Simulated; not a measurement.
# Preparing Ta2Cd2O7 (Fd-3m) as a host crystal, part 3 of 4

Before any defect goes in: Ta2Cd2O7 (Fd-3m) at rest, and how it screens a charge.

Plane-wave PAW DFT, r2SCAN; relaxation of the host's cell and atoms; PAW set soft_1 (the session's first sound run).

So far, mean electronic dielectric tensor: step 3 (dielectric tensors of the host) 5.82.

### Step 6. Defect free supercell relaxed from its symmetric sites

This cell, the one that will hold the defects, is built from the relaxed host. Its coarser k-points can move the atoms a little, so it is relaxed from the symmetric sites, as the reference for the test of stability.

This step: plane-wave PAW DFT, r2SCAN; relaxation of the defect-free supercell from its symmetric sites; PAW set soft_1.

The input, pristine.symmetric/input.yaml:

```yaml
crystal:
  lattice:
    - [0.0, 5.1953687536, 5.1953687536]
    - [5.1953687536, 0.0, 5.1953687536]
    - [5.1953687536, 5.1953687536, 0.0]
  atoms:
    - { symbol: Ta, position: [0.625, 0.625, 0.625] }
    - { symbol: Ta, position: [0.125, 0.625, 0.625] }
    - { symbol: Ta, position: [0.625, 0.625, 0.125] }
    - { symbol: Ta, position: [0.625, 0.125, 0.625] }
    - { symbol: Cd, position: [0.125, 0.125, 0.125] }
    - { symbol: Cd, position: [0.625, 0.125, 0.125] }
    - { symbol: Cd, position: [0.125, 0.125, 0.625] }
    - { symbol: Cd, position: [0.125, 0.625, 0.125] }
    - { symbol: O, position: [0.5571375049, 0.5571375049, 0.9428624951] }
    - { symbol: O, position: [0.3071375049, 0.3071375049, 0.6928624951] }
    - { symbol: O, position: [0.9428624951, 0.5571375049, 0.9428624951] }
    - { symbol: O, position: [0.9428624951, 0.5571375049, 0.5571375049] }
    - { symbol: O, position: [0.5571375049, 0.9428624951, 0.9428624951] }
    - { symbol: O, position: [0.5571375049, 0.9428624951, 0.5571375049] }
    - { symbol: O, position: [0.3071375049, 0.6928624951, 0.3071375049] }
    - { symbol: O, position: [0.6928624951, 0.3071375049, 0.6928624951] }
    - { symbol: O, position: [0.25, 0.25, 0.25] }
    - { symbol: O, position: [0.0, 0.0, 0.0] }
    - { symbol: O, position: [0.9428624951, 0.9428624951, 0.5571375049] }
    - { symbol: O, position: [0.6928624951, 0.3071375049, 0.3071375049] }
    - { symbol: O, position: [0.3071375049, 0.6928624951, 0.6928624951] }
    - { symbol: O, position: [0.6928624951, 0.6928624951, 0.3071375049] }
basis:
  ecutwfc: 500
  xc_grid: 2
hamiltonian:
  xc: r2scan
  pseudopotentials: { kind: paw, paw: { folder: soft_1 } }
kpoints:
  mp_grid: { grid: [1, 1, 1], shift: [0.25, 0.25, 0.25] }
scf:
  occupations: { method: fermi_dirac, width: 0.01 }
  max_iter: 80
output:
  forces: true
relax:
  f_tol: 0.01
  max_steps: 60
  escape_saddle: false
checkpoint:
  write: "../pristine.symmetric.run"
  compress: false
  write_wavefunctions: false
  write_every: 100000
```

On the command line:

```sh
> dft run input.yaml --threads 8 --pin off --max-ram 15073MiB --backend cpu --events-out ev --progress --plain --runs-dir out
```

Numbers of over 12 decimals in the logs are rounded to 6 here.

The program printed:

```text
[...]
Crystal: 22 atoms, lattice volume = 280.465 Å³
Basis set: ecut = 500 eV, 7119 PW (Γ), exchange–correlation on 108×108×108 points (8 copies of the dense FFT grid, shifted against one another)
Bands: 130, of which v1, the nominal top of the filled ones, is band 108 counted from 1 (107 counted from 0)
Symmetry: 12 space group operations
k-points: 1
[...]
SCF iter   1: F=—  HF=-80834.563871 eV  |F-HF|=—  |Δ(HF+E_count)|=         —  Δρ=8.65e-2  dr2=1.86e1  dr2_τ=1.68e0  ethr=3.10e-3  ⟨swp⟩=5.0  Hψ=419  notcnv=0  defer=5
[...]
SCF iter  10: F=-80831.617701 eV  HF=-80831.617701 eV  |F-HF|=3.95e-7  |Δ(HF+E_count)|=   2.26e-7  Δρ=1.64e-5  dr2=6.31e-7  dr2_τ=7.31e-8  ethr=1.16e-9  ⟨swp⟩=4.0  Hψ=415  notcnv=0
SCF 1 converged in 10 iterations: F = -80831.617701 eV  dr2 = 6.31e-7
[...]
relax step   1: F+E_penalty+E_count = -80831.61770087 eV  Δ(F+E_penalty+E_count) = +0.000e0 eV  max|allowed force component| = 1.669e-1 eV/Å  Δτ_max = 0.0000 Å  (10 SCF iters, dr2 threshold 2.50e-6 eV, accepted)
[...]
relax step   2: F+E_penalty+E_count = -80831.64324943 eV  Δ(F+E_penalty+E_count) = -2.555e-2 eV  max|allowed force component| = 6.910e-2 eV/Å  Δτ_max = 0.0191 Å  (6 SCF iters, dr2 threshold 1.74e-6 eV, accepted)
relax step   3: F+E_penalty+E_count = -80831.64839230 eV  Δ(F+E_penalty+E_count) = -5.143e-3 eV  max|allowed force component| = 5.244e-2 eV/Å  Δτ_max = 0.0165 Å  (7 SCF iters, dr2 threshold 2.98e-7 eV, accepted)
relax step   4: F+E_penalty+E_count = -80831.64863371 eV  Δ(F+E_penalty+E_count) = -2.414e-4 eV  max|allowed force component| = 4.091e-2 eV/Å  Δτ_max = 0.0026 Å  (5 SCF iters, dr2 threshold 4.72e-7 eV, accepted)
relax step   5: F+E_penalty+E_count = -80831.64818748 eV  Δ(F+E_penalty+E_count) = +4.462e-4 eV  max|allowed force component| = 2.771e-2 eV/Å  Δτ_max = 0.0046 Å  (5 SCF iters, dr2 threshold 9.63e-7 eV, rejected (line search))
SCF iter   1: F=—  HF=-80831.648771 eV  |F-HF|=—  |Δ(HF+E_count)|=         —  Δρ=3.30e-4  dr2=1.98e-4  dr2_τ=6.59e-3  ethr=1.40e-6  ⟨swp⟩=3.0  Hψ=241  notcnv=0  defer=8
[...]
SCF iter   6: F=-80831.648828 eV  HF=-80831.648828 eV  |F-HF|=1.84e-8  |Δ(HF+E_count)|=   2.48e-7  Δρ=4.03e-6  dr2=3.33e-8  dr2_τ=3.52e-9  ethr=4.63e-11  ⟨swp⟩=2.0  Hψ=430  notcnv=0
SCF 6 converged in 6 iterations: F = -80831.648828 eV  dr2 = 3.33e-8
relax step   6: F+E_penalty+E_count = -80831.64882753 eV  Δ(F+E_penalty+E_count) = -1.938e-4 eV  max|allowed force component| = 4.128e-3 eV/Å  Δτ_max = 0.0013 Å  (6 SCF iters, accepted)
[...]
SCF iter   2: F=-80831.648828 eV  HF=-80831.648828 eV  |F-HF|=9.90e-10  |Δ(HF+E_count)|=   2.55e-9  Δρ=1.51e-6  dr2=5.42e-9  dr2_τ=1.08e-9  ethr=1.54e-11  ⟨swp⟩=3.0  Hψ=307  notcnv=0
SCF 7 converged in 2 iterations: F = -80831.648828 eV  dr2 = 5.42e-9
SCF converged after 2 iterations
Free energy (F): -80831.648828 eV
[...]
Internal energy: -80831.648828 eV  (E = F + TS)
E sigma→0 (E₀):  -80831.648828 eV
Fermi energy:    10.727921 eV
[...]
--- Forces (eV/Å), atoms counted from 1 ---
  atom   1  Ta     0.00000000     0.00000000     0.00000000
  atom   2  Ta     0.00000000     0.00000000     0.00000000
  atom   3  Ta     0.00000000    -0.00000000     0.00000000
  atom   4  Ta     0.00000000     0.00000000    -0.00000000
  atom   5  Cd     0.00000000     0.00000000     0.00000000
  atom   6  Cd     0.00000000     0.00000000    -0.00000000
  atom   7  Cd     0.00000000    -0.00000000     0.00000000
  atom   8  Cd     0.00000000    -0.00000000     0.00000000
  atom   9  O      0.00412640     0.00412640    -0.00299664
  atom  10  O     -0.00351718    -0.00351718     0.00215316
  atom  11  O      0.00351718    -0.00215316     0.00351718
  atom  12  O     -0.00299664     0.00412640     0.00412640
  atom  13  O     -0.00215316     0.00351718     0.00351718
  atom  14  O      0.00412640    -0.00299664     0.00412640
  atom  15  O     -0.00351718     0.00215316    -0.00351718
  atom  16  O     -0.00412640     0.00299664    -0.00412640
  atom  17  O      0.00241340     0.00241340     0.00241340
  atom  18  O     -0.00241340    -0.00241340    -0.00241340
  atom  19  O      0.00351718     0.00351718    -0.00215316
  atom  20  O      0.00215316    -0.00351718    -0.00351718
  atom  21  O      0.00299664    -0.00412640    -0.00412640
  atom  22  O     -0.00412640    -0.00412640     0.00299664
  max |Σ_I F_I| component: 3.90e-18 eV/Å
--- Relaxed structure (6 steps of the walk, 5 accepted, 0 SCFs on fresh bases) ---
  F+E_penalty+E_count = -80831.64882753 eV   max|allowed force component| = 4.128e-3 eV/Å
  atoms:
    - { symbol: Ta, position: [0.625, 0.625, 0.625] }
    - { symbol: Ta, position: [0.125, 0.625, 0.625] }
    - { symbol: Ta, position: [0.625, 0.625, 0.125] }
    - { symbol: Ta, position: [0.625, 0.125, 0.625] }
    - { symbol: Cd, position: [0.125, 0.125, 0.125] }
    - { symbol: Cd, position: [0.625, 0.125, 0.125] }
    - { symbol: Cd, position: [0.125, 0.125, 0.625] }
    - { symbol: Cd, position: [0.125, 0.625, 0.125] }
    - { symbol: O, position: [0.559627, 0.559627, 0.940861] }
    - { symbol: O, position: [0.304656, 0.304656, 0.692520] }
    - { symbol: O, position: [0.945344, 0.557480, 0.945344] }
    - { symbol: O, position: [0.940861, 0.559627, 0.559627] }
    - { symbol: O, position: [0.557480, 0.945344, 0.945344] }
    - { symbol: O, position: [0.559627, 0.940861, 0.559627] }
    - { symbol: O, position: [0.304656, 0.692520, 0.304656] }
    - { symbol: O, position: [0.690373, 0.309139, 0.690373] }
    - { symbol: O, position: [0.250287, 0.250287, 0.250287] }
    - { symbol: O, position: [-0.000287, -0.000287, -0.000287] }
    - { symbol: O, position: [0.945344, 0.945344, 0.557480] }
    - { symbol: O, position: [0.692520, 0.304656, 0.304656] }
    - { symbol: O, position: [0.309139, 0.690373, 0.690373] }
    - { symbol: O, position: [0.690373, 0.690373, 0.309139] }
```

The job ended after 6.6 s (8 threads of Arm Neoverse V1, shared host; peak memory 0.73 GiB).

The steps of the relaxation:

| step | energy less that of the first step (eV) | largest force component (eV/Å) |
| --- | --- | --- |
| 1 | 0.0000 | 0.1669 |
| 2 | -0.0255 | 0.0691 |
| 3 | -0.0307 | 0.0524 |
| 4 | -0.0309 | 0.0409 |
| 5 | -0.0305 | 0.0277 |
| 6 | -0.0311 | 0.0041 |

Relaxation step 5 was tried and not accepted.

Forces are held to the 12 operations that the run works with; a distortion that breaks them can't arise in this run.

The atoms that moved most (Å):

| atom | dx | dy | dz | length |
| --- | --- | --- | --- | --- |
| O20 | -0.026 | -0.015 | -0.015 | 0.033 |
| O15 | -0.015 | -0.026 | -0.015 | 0.033 |
| O10 | -0.015 | -0.015 | -0.026 | 0.033 |
| O11 | 0.015 | 0.026 | 0.015 | 0.033 |
| O19 | 0.015 | 0.015 | 0.026 | 0.033 |
| O13 | 0.026 | 0.015 | 0.015 | 0.033 |
| O22 | -0.003 | -0.003 | -0.026 | 0.026 |
| O9 | 0.003 | 0.003 | 0.026 | 0.026 |

The relaxed structure:

```xyz
22
Lattice="0.0000 5.1954 5.1954 5.1954 0.0000 5.1954 5.1954 5.1954 0.0000" Properties=species:S:1:pos:R:3 pbc="T T T"
Ta    6.4942    6.4942    6.4942
Ta    6.4942    3.8965    3.8965
Ta    3.8965    3.8965    6.4942
Ta    3.8965    6.4942    3.8965
Cd    1.2988    1.2988    1.2988
Cd    1.2988    3.8965    3.8965
Cd    3.8965    3.8965    1.2988
Cd    3.8965    1.2988    3.8965
O     7.7956    7.7956    5.8149
O     5.1807    5.1807    3.1656
O     7.8077    9.8228    7.8077
O     5.8149    7.7956    7.7956
O     9.8228    7.8077    7.8077
O     7.7956    5.8149    7.7956
O     5.1807    3.1656    5.1807
O     5.1928    7.1735    5.1928
O     2.6007    2.6007    2.6007
O    -0.0030   -0.0030   -0.0030
O     7.8077    7.8077    9.8228
O     3.1656    5.1807    5.1807
O     7.1735    5.1928    5.1928
O     5.1928    5.1928    7.1735
```

The relaxation ends 1.4 meV an atom lower, with a largest force component of 0.0041 eV/Å.

(Continued in part 4 of 4.)

[Logs are printed without paths, hosts, clocks, repeated set-up lines and the standing remarks that a program may print on its own settings, such as how far it seeks lower states.]

[Hosts, paths, dates, database ids (printed as entryN), source tags and the programs' standing remarks are cut or masked in the printed files.]

[Runs of the host that timed out are not shown.]

[For some hosts the program warned that the k-mesh of the response run may be too coarse for force constants and the static dielectric constant; such warnings are not always shown.]
